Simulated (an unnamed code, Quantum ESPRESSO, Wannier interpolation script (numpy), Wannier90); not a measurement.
# AlRu: spin Hall conductivity from Wannier functions, part 3 of 3

How well does AlRu turn a charge current into a spin current?

Quantum ESPRESSO and Wannier90; PBE, plane waves, spinors with spin–orbit coupling; Wannier interpolation.

So far. Step 8 (Interpolation on dense meshes): The model follows the run's bands within 1.5 eV of the Fermi energy to 9.3 meV r.m.s. and 44 meV at worst, inside the 50 and 400 meV that were set as limits. Step 8 (Interpolation on dense meshes): On the meshes from coarse to fine the spin Hall component z:xy at 300 K reads 109, 113 and 113 (hbar/e) S/cm. The last step changes it by under 1 %, so at the Fermi energy the sum has settled for this model.

### Step 9. Spin Hall conductivity by postw90

Level of this step: PBE plane-wave DFT on spinors with spin-orbit coupling, PseudoDojo norm-conserving fully relativistic potentials; Wannier interpolation, rigid bands, intrinsic parts (Wannier90).

postw90 gives one component by its own formula, as a check of size and sign.

Input file w.win:

```
(the same file with)
berry = true
berry_task = shc
shc_method = qiao
berry_kmesh = 20 20 20
shc_alpha = 1
shc_beta = 2
shc_gamma = 3
kubo_adpt_smr = false
kubo_smr_fixed_en_width = 0.1
fermi_energy_min = 15.2278
fermi_energy_max = 17.2278
fermi_energy_step = 0.1
```

On the command line:

```bash
> OMP_NUM_THREADS=1 mpirun -n 2 postw90.x w > shc.out
```

The program printed:

```text
[excerpt: banners, tables of k-points and intermediate centres left out]
                                    SYSTEM
                                    ------
                              Lattice Vectors (Ang)
                    a_1     2.991600   0.000000   0.000000
                    a_2     0.000000   2.991600   0.000000
                    a_3     0.000000   0.000000   2.991600
                   Unit Cell Volume:      26.77383  (Ang^3)
                        Reciprocal-Space Vectors (Ang^-1)
                    b_1     2.100276   0.000000   0.000000
                    b_2     0.000000   2.100276   0.000000
                    b_3     0.000000   0.000000   2.100276
 *----------------------------------------------------------------------------*
 |   Site       Fractional Coordinate          Cartesian Coordinate (Ang)     |
 +----------------------------------------------------------------------------+
 | al   1   0.00000   0.00000   0.00000   |    0.00000   0.00000   0.00000    |
 | ru   1   0.50000   0.50000   0.50000   |    1.49580   1.49580   1.49580    |
 *----------------------------------------------------------------------------*
 *-------------------------------- POSTW90 -----------------------------------*
 |  Number of Wannier Functions               :                26             |
 |  Number of electrons per state             :                 1             |
 |  Scissor shift applied to conduction bands :             0.000             |
 |  Number of valence bands                   :       not defined             |
 |  Fermi energy     :      21 steps from   15.228 to   17.228 eV             |
 |  Output verbosity (1=low, 5=high)          :                 1             |
 |  Timing Level (1=low, 5=high)              :                 1             |
[... cut ...]
 +----------------------------------------------------------------------------+
 | Completeness relation is fully satisfied [Eq. (B1), PRB 56, 12847 (1997)]  |
 +----------------------------------------------------------------------------+
 |                  b_k Vectors (Ang^-1) and Weights (Ang^2)                  |
 |                  ----------------------------------------                  |
 |            No.         b_k(x)      b_k(y)      b_k(z)        w_b           |
 |            ---        --------------------------------     --------        |
 +----------------------------------------------------------------------------+
 |                           b_k Directions (Ang^-1)                          |
 |                           -----------------------                          |
 |            No.           x           y           z                         |
 |            ---        --------------------------------                     |
 +----------------------------------------------------------------------------+
 Reading restart information from file w.chk :
 written on   at 19:30:12 ... done
 Reading overlaps from w.mmn in get_AA_R
 Reading spin matrices from w.spn in get_SS_R : Created
 Reading spin matrices from w.spn in get_SHC_R : Created
 Reading overlaps from w.mmn in get_SHC_R
 Properties calculated in module  b e r r y
   * Spin Hall Conductivity
     Qiao's SHC (Phys.Rev.B 98.214402)
     Fermi energy scan
 Calculation started
 Interpolation grid: 20 20 20
 Using fixed smearing
       fixed smearing width    0.100 eV
 Output data files related to Spin Hall conductivity:
   * w-shc-fermiscan.dat
 All done: postw90 exiting
```

T = 0 K, mesh [20, 20, 20]. Table of spin Hall conductivity, z:xy by shift of the Fermi energy, zero at the Fermi energy typed for the model:

```
shift of the Fermi energy (eV)  spin Hall conductivity, z:xy ((hbar/e) S/cm)
                        -1.000                                          -157
                        -0.900                                          -145
                        -0.800                                          -114
                        -0.700                                          -193
                        -0.600                                          -139
                        -0.500                                          71.6
                        -0.400                                           153
                        -0.300                                           123
                        -0.200                                           106
                        -0.100                                           111
                         0.000                                           134
                         0.100                                          82.3
                         0.200                                          41.4
                         0.300                                          -0.1
                         0.400                                          30.3
                         0.500                                          -156
                         0.600                                          15.3
                         0.700                                          11.1
                         0.800                                         -10.5
                         0.900                                          -5.2
                         1.000                                          19.1
```

The scan is centred on the Fermi energy typed for the model. At zero temperature and on this coarse mesh it is a rough check: at zero shift it gives 134, and the dense sum at 300 K gave 113 for this component. The two also damp close pairs of states differently (0.1 and 0.02 eV), which matters where spin–orbit splittings are that small.

### Step 10. By hand

The volume an atom is 13.39 Å³, and its cube root, d = 2.37 Å, serves as a length scale. One conductance quantum over that length gives (e²/h)/d = 3.874×10⁻⁵ S / 2.37×10⁻⁸ cm = 1635 S/cm. The computed 113 (ħ/e) × S/cm is 0.07 of that. For a sample with a resistivity of 50 μΩ cm (σ = 2×10⁴ S/cm, a value assumed for the example) the spin Hall angle, θ = (2e/ħ) σ_s/σ, would be 2 × 113/20000 = 1.1 %; authors who leave out the factor 2 quote half of that.

### Step 11. What came out

* spin Hall conductivity z:xy (spin:current,field) at 300 K: 113 (hbar/e) S/cm
* orbital Hall conductivity z:xy at 300 K, atom-centred L of d and f shells and p of p-block atoms: 984 (hbar/e) S/cm
* Wannier functions: 26, miss along the path 9.3 meV r.m.s. near the Fermi energy

The spin Hall conductivity z:xy is 113 (hbar/e) S/cm. Only the intrinsic part is computed; wherever there are carriers, scattering adds side-jump and skew parts of either sign.

[Logs and program files are shortened in this print: banners, set-up blocks, solver, clock and traceback lines can be left out without a mark of their own.]

[Logs are printed without paths, hosts, clocks, repeated set-up lines and the standing remarks that a program may print on its own settings, such as how far it seeks lower states.]

[Hosts, paths, dates, database ids (printed as entryN), source tags and the programs' standing remarks are cut or masked in the printed files.]

[Where a cell is said to come from a database of computed structures, the database is the Materials Project.]

[Lattice constants of own cells that a recipe calls measured were typed without a cited source.]

[This study's Quantum ESPRESSO runs used version 7.5.]
